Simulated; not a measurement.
# CdF2 (model structure): second-harmonic generation and kin

Aim: the second-order susceptibility of CdF2 (model structure), which has no centre of inversion. The cell was made here by substitution or stacking, whether or not such a phase is known.

Main program and level: unnamed code; DFT, PBE, plane-wave PAW, default files, scalar-relativistic, independent-particle optical response without local fields.

## (1) The structure

The cell holds 3 atoms: 1 Cd and 2 F. Cell: a = 3.128 Å, b = 3.128 Å, c = 28.211 Å, α = 90.0°, β = 90.0°, γ = 90.0°. All Cl replaced by F in a single layer of CdCl2. Vacuum lies along c. The height across the vacuum is the one that the program set for its solve, not the one typed.

## (2) Relaxation

Spectra hang on bond lengths, so the cell is first brought to its minimum.

This step: DFT, PBE, plane-wave PAW, default files, scalar-relativistic, relaxation.

Contents of input.yaml:

```yaml
crystal:
  lattice:
    - [3.12810118, 0.0, 0.0]
    - [0.0, 3.12810118, 0.0]
    - [0.0, 0.0, 18.87485745]
  atoms:
    - { symbol: Cd, position: [0.0, 0.0, 0.5] }
    - { symbol: F, position: [0.5, 0.0, 0.44157016] }
    - { symbol: F, position: [0.0, 0.5, 0.55842984] }
  periodic: [true, true, false]
kpoints:
  mp_grid: { grid: [7, 7, 1] }
scf:
  occupations: { method: fermi_dirac, width: 0.05 }
hamiltonian:
  xc: pbe
  pseudopotentials: { kind: paw }
output:
  forces: true
  stress: true
relax:
  f_tol: 0.02
  max_steps: 50
  cell: {}
```

The run is started by

```
$ dft run input.yaml --threads 4 --pin off --max-ram 8192MiB --backend cpu --events-out ev --progress --plain --runs-dir out
```

Numbers of over 12 decimals in the logs are rounded to 6 here.

The program printed:

```text
[...]
--- Relaxed structure (13 steps of the walk, 13 accepted, 4 SCFs on fresh bases) ---
  F+E_penalty+E_count = -9871.50708523 eV   max|allowed force component| = 1.376e-3 eV/Å   (the final SCF, on the basis selected at the relaxed cell)
  cell:  # Å, volume = 420.7501 Å³
    - [3.861888, 0, 0]
    - [0, 3.861888, 0.0]
    - [0, 0.0, 28.211420]
  atoms:
    - { symbol: Cd, position: [0, 0, 0.334525] }
    - { symbol: F, position: [0.500000, 0, 0.301332] }
    - { symbol: F, position: [0, 0.500000, 0.367718] }
[key lines of the parts left out:]
SCF converged after 6 iterations
Free energy (F): -9871.507085 eV
Fermi energy:    -6.473573 eV
P = ½ c Tr σ = 0.0129 N/m
```

Run time: 16 s. Hardware: 4 threads of Intel Xeon Platinum 8559C (Emerald Rapids), shared host; peak memory 0.65 GiB.

With the open boundary the program solves in a cell lengthened to 28.2 Å along the normal; volumes below are of that cell.

The steps of the relaxation:

| step | energy less that of the first step (eV) | largest force component (eV/Å) | volume (Å³) |
| --- | --- | --- | --- |
| 1 | 0.0000 | 4.5251 | 276.05 |
| 2 | -1.4026 | 1.2588 | 303.74 |
| 3 | -1.6333 | 0.3303 | 326.29 |
| 4 | -1.6527 | 0.0777 | 342.06 |
| 5 | -1.6558 | 0.0499 | 339.14 |
| 6 | -1.6564 | 0.0001 | 338.69 |
| 7* | -1.8131 | 0.0069 | 338.69 |
| 8 | -1.8888 | 0.0023 | 359.68 |
| 9 | -1.9148 | 0.0601 | 391.02 |
| 10 | -1.9150 | 0.0193 | 391.43 |
| 11 | -1.9149 | 0.0002 | 391.59 |
| 12* | -1.9861 | 0.0001 | 391.59 |
| 13 | -1.9943 | 0.0237 | 413.59 |
| 14 | -1.9924 | 0.0004 | 417.28 |
| 15* | -2.0088 | 0.0003 | 417.28 |
| 16 | -2.0078 | 0.0014 | 420.75 |
| 17* | -2.0093 | 0.0014 | 420.75 |

Relaxation steps marked * repeat the geometry before them on a plane-wave basis chosen anew for their cell, so energy and pressure can jump there.

The run keeps the 8 symmetry operations that it works with, so distortions that break them were not tested.

| cell as run | before | after | change |
| --- | --- | --- | --- |
| a (Å) | 3.128 | 3.862 | +23.5 % |
| b (Å) | 3.128 | 3.862 | +23.5 % |

The atoms that moved most (Å, along periodic axes as changes of fractional coordinates times the final cell, across vacuum about the mean position):

| atom | dx | dy | dz | length |
| --- | --- | --- | --- | --- |
| F3 | 0.000 | 0.000 | -0.166 | 0.166 |
| F2 | 0.000 | 0.000 | 0.166 | 0.166 |

Final coordinates:

```
Cd F
1.0
     3.86189    0.00000    0.00000
     0.00000    3.86189    0.00000
     0.00000    0.00000   28.21142
Cd F
1 2
Direct
  0.00000 0.00000 0.33453
  0.50000 0.00000 0.30133
  0.00000 0.50000 0.36772
```

The relaxation ends with a largest force component of 0.0014 eV/Å.

## (3) Ground state and bands

The self-consistent density comes first; it also tells whether there is a gap, which decides the occupations and the need for a Drude term.

This step: DFT, PBE, plane-wave PAW, default files, scalar-relativistic, ground state.

Contents of input.yaml:

```yaml
crystal:
  lattice:
    - [3.8618875884, 0.0, 0.0]
    - [0.0, 3.8618875884, 0.0]
    - [0.0, 0.0, 16.87]
  atoms:
    - { symbol: Cd, position: [0.0, 0.0, 0.5] }
    - { symbol: F, position: [0.5, 0.0, 0.4444920907] }
    - { symbol: F, position: [0.0, 0.5, 0.5555079093] }
kpoints:
  mp_grid: { grid: [6, 6, 1] }
  band_path:
    path: [[0.5, 0.5, 0.0], [0.0, 0.0, 0.0], [0.0, 0.5, 0.0], [0.5, 0.5, 0.0]]
    npoints: 20
scf:
  occupations: { method: fermi_dirac, width: 0.05 }
  n_extra_bands: 7
hamiltonian:
  xc: pbe
  pseudopotentials: { kind: paw }
output:
  forces: true
  stress: true
  populations: true
  write_bands: true
  write_density: true
  write_potential: true
  elf: true
  volumetric_format: npy
```

The program printed:

```text
[...]
Crystal: 3 atoms, lattice volume = 251.602 Å³
Basis set: ecut = 420 eV, 4961 PW (Γ), exchange–correlation on 54×54×240 points (8 copies of the dense FFT grid, shifted against one another)
Bands: 24, of which v1, the nominal top of the filled ones, is band 17 counted from 1 (16 counted from 0)
[...]
k-points: 10 of 36
[...]
SCF 1 converged in 7 iterations: F = -9871.507245 eV  dr2 = 7.91e-9
[...]
SCF converged after 7 iterations
Free energy (F): -9871.507245 eV
[...]
Fermi energy:    -4.156154 eV
[...]
```

The job ended after 2.5 s (4 threads; peak memory 0.61 GiB; 9 s of CPU time).

Read-outs, printed or worked out from the files:

```
free energy                  : -9871.5072 eV
Fermi energy                 : -4.156 eV
gap by band count            : 3.818 eV
electrons                    : 34
symmetry operations          : 8
gap on the k-mesh            : 3.818 eV
gap on the path              : 3.819 eV
least direct gap on the path : 3.952 eV
```

There is a gap, 3.82 eV on the path.

## (4) Spectrum

With the density converged, the vertical transitions are summed over the zone.

This step: DFT, PBE, plane-wave PAW, default files, scalar-relativistic, independent-particle optical response without local fields.

input.yaml, the sections that differ from step 3:

```yaml
kpoints:
  mp_grid: { grid: [6, 6, 1] }
scf:
  occupations: { method: fixed }
output:
  optics:
    e_range: [0, 15]
    de: 0.05
    sigma: 0.2
    nscf_kmesh: { grid: [16, 16, 1] }
    bands: { spectra_wanted_up_to: 15 }
# crystal, hamiltonian: as in step 3
```

The program printed:

```text
[...]
Crystal: 3 atoms, lattice volume = 251.602 Å³
Basis set: ecut = 420 eV, 4961 PW (Γ)
Bands: 21, of which v1, the nominal top of the filled ones, is band 17 counted from 1 (16 counted from 0)
Symmetry: 8 space group operations
[...]
k-points: 10 of 36
[...]
SCF iter   1: F=—  HF=-9871.507192 eV  |F-HF|=—  |Δ(HF+E_count)|=         —  Δρ=1.06e-3  dr2=6.06e-3  ethr=1.77e-3  ⟨swp⟩=5.0  Hψ=882  notcnv=0  defer=14
[...]
SCF iter   9: F=-9871.507321 eV  HF=-9871.507321 eV  |F-HF|=3.09e-11  |Δ(HF+E_count)|=  1.20e-10  Δρ=3.68e-8  dr2=3.02e-12  ethr=1.00e-12  ⟨swp⟩=6.9  Hψ=881  notcnv=0
SCF 1 converged in 9 iterations: F = -9871.507321 eV  dr2 = 3.02e-12
[...]
NSCF: frozen V_eff on 45 k-points
[...]
output.optics: what the bands over the 50 summed would add to eps1, eps2 and the energy-loss function is held between a lower and an upper bound (9 Lanczos steps). eps1, eps2 and their loss function (loss_summed_bands) are given on every row as the summed bands alone make them. Along an axis, on a row where the two bounds hold the loss function to about 1 % of the greater of itself and 0.5 % of |1/eps|, its cell (loss_completed) is given, with the completed eps1 and eps2 that it is formed of (a cell that is left empty reads nan in the table and null in the record). The two bounds hold it so along every axis on all 301 rows up to 15.000 eV. [rest of the remark cut]
SCF converged after 9 iterations
Free energy (F): -9871.507321 eV
[...]
Internal energy: -9871.507321 eV  (E = F + TS)
E sigma→0 (E₀):  -9871.507321 eV
Fermi energy:    -6.127731 eV
[...]
--- Band table (eV; the first three rows and the last of 10) ---
  k-point 0: bands = [... 13 lower, -7.2270, -6.3820, -6.3820, -6.2611, -2.3096, 0.8880, 2.1957, 3.0033]
  k-point 1: bands = [... 13 lower, -7.2548, -6.5443, -6.3994, -6.1692, -1.8961, 1.1844, 2.4633, 3.2866]
  k-point 2: bands = [... 13 lower, -7.0702, -6.6854, -6.4482, -6.1618, -0.9244, 1.9619, 3.0954, 3.5618]
  k-point 9: bands = [... 13 lower, -7.1876, -6.7697, -6.6931, -6.6851, 1.7955, 3.2134, 3.2134, 4.4363]
```

Wall time 16 s (4 threads); peak memory 1.1 GiB; 59 s of CPU time.

This step gave:

```
static polarisability along x                         : 0.4667 Å
onset (0.5 % absorbance, or the direct gap if higher) : 3.985 eV
strongest absorbance peak                             : 13.88 eV
peak absorbance                                       : 4.008 %
least direct gap on the mesh                          : 3.952 eV
bands summed                                          : 50
spectra valid up to                                   : 20.19 eV
program's estimate of the k-sum error in Im epsilon   : 0.69 %
electrons in the f-sum                                : 6.733
```

Absorbance of the free sheet, E ∥ x or y against photon energy; read off at these points:

| photon energy (eV) | absorbance of the free sheet, E ∥ x or y (%) |
| --- | --- |
| 3.50 | 2.0e-4 |
| 4.00 | 0.554 |
| 4.50 | 1.29 |
| 5.00 | 1.19 |
| 5.50 | 1.30 |
| 6.00 | 1.35 |
| 6.50 | 1.54 |
| 6.75 | 1.77 |
| 7.00 | 1.47 |
| 7.50 | 1.26 |
| 8.00 | 0.904 |
| 8.50 | 1.63 |
| 9.00 | 1.81 |
| 9.50 | 2.72 |
| 9.90 | 3.26 |
| 10.00 | 3.20 |
| 10.50 | 2.88 |
| 11.00 | 2.97 |
| 11.50 | 2.37 |
| 12.00 | 2.24 |
| 12.50 | 2.65 |
| 13.00 | 3.03 |
| 13.50 | 3.14 |
| 13.90 | 4.00 |
| 14.00 | 3.86 |
| 14.50 | 2.60 |
| 15.00 | 2.45 |

## (5) Second-order susceptibility

The static χ(2) follows from first-order wave functions by the 2n+1 theorem, local fields included.

This step: DFT, PBE, plane-wave PAW, default files, scalar-relativistic, static second-order response by perturbation theory.

input.yaml, the sections that differ from step 4:

```yaml
crystal:
  lattice:
    - [3.8618875884, 0.0, 0.0]
    - [0.0, 3.8618875884, 0.0]
    - [0.0, 0.0, 16.87]
  atoms:
    - { symbol: Cd, position: [0.0, 0.0, 0.5] }
    - { symbol: F, position: [0.5, 0.0, 0.4444920907] }
    - { symbol: F, position: [0.0, 0.5, 0.5555079093] }
  periodic: [true, true, false]
dielectric:
  raman: true
# kpoints, scf, hamiltonian: as in step 4
# output: removed
```

The program printed:

```text
[...]
Crystal: 3 atoms, lattice volume = 410.821 Å³
Basis set: ecut = 420 eV, 8133 PW (Γ), exchange–correlation on 54×54×384 points (8 copies of the dense FFT grid, shifted against one another)
Bands: 21, of which v1, the nominal top of the filled ones, is band 17 counted from 1 (16 counted from 0)
[...]
k-points: 20 of 36 (irreducible under 1 space group operation, time reversal used)
[...]
SCF 1 converged in 8 iterations: F = -9871.507036 eV  dr2 = 4.83e-11
[...]
DFPT response loops at Γ: preconditioner auto → none (the input reference at scf.mixing.eps_inf says where Resta's filter doesn't serve); β = 0.50; Broyden in place of MSR1
[...]
Bands: 18, of which v1, the nominal top of the filled ones, is band 17 counted from 1 (16 counted from 0)
k-points: 9 of 36 (irreducible under 4 space group operations)
[...]
SCF 1 converged in 6 iterations: F = -9871.503898 eV  dr2 = 1.47e-11
[...]
SCF converged after 8 iterations
Free energy (F): -9871.507036 eV
[...]
Fermi energy:    -8.452660 eV
[...]
ε∞ (high-frequency dielectric tensor):
[...]
α∞ (the layer's polarisability for a field applied outside it; Å, Gaussian; ε∞ is over the cell's 27.546 Å):
[...]
```

It took 86 s on 4 threads; peak memory 1.9 GiB; 5 min of CPU time.

Numbers from this step:

- largest chi(2) component at low energy: 0.06558 nm pm/V

Static second-order susceptibility; symmetry ties some of these components together, cell value times cell height. Chi2, by row:

| component | χ(2) (nm·pm/V) |
| --- | --- |
| xxz | -0.07 |
| yyz | 0.07 |

## (6) Summary of results

| Quantity | Value |
| --- | --- |
| gap on the path | 3.82 eV |
| least direct gap on the path | 3.95 eV |
| static polarisability along x | 0.467 Å |
| onset (0.5 % absorbance, or the direct gap if higher) | 3.98 eV |
| strongest absorbance peak | 13.9 eV |
| peak absorbance | 4.01 % |
| largest chi(2) component at low energy (second-order susceptibility) | 0.0656 nm pm/V |

In words: The largest component at low energy is 0.0656 nm pm/V. In the base spectrum excitons and phonon-assisted transitions are missing, and so are local fields; PBE gaps are as a rule too small, which pulls the onset down and the polarisability up. In the base run ε includes the program's bounded estimate of what the bands above those summed add. In the base run the cell is 16.9 Å high, and the in-plane polarisability is (ε − 1) times that height over 4π; a run in another cell uses its own height.

[Logs are printed without paths, hosts, clocks, repeated set-up lines and the standing remarks that a program may print on its own settings, such as how far it seeks lower states.]

[Hosts, paths, dates, database ids (printed as entryN), source tags and the programs' standing remarks are cut or masked in the printed files.]
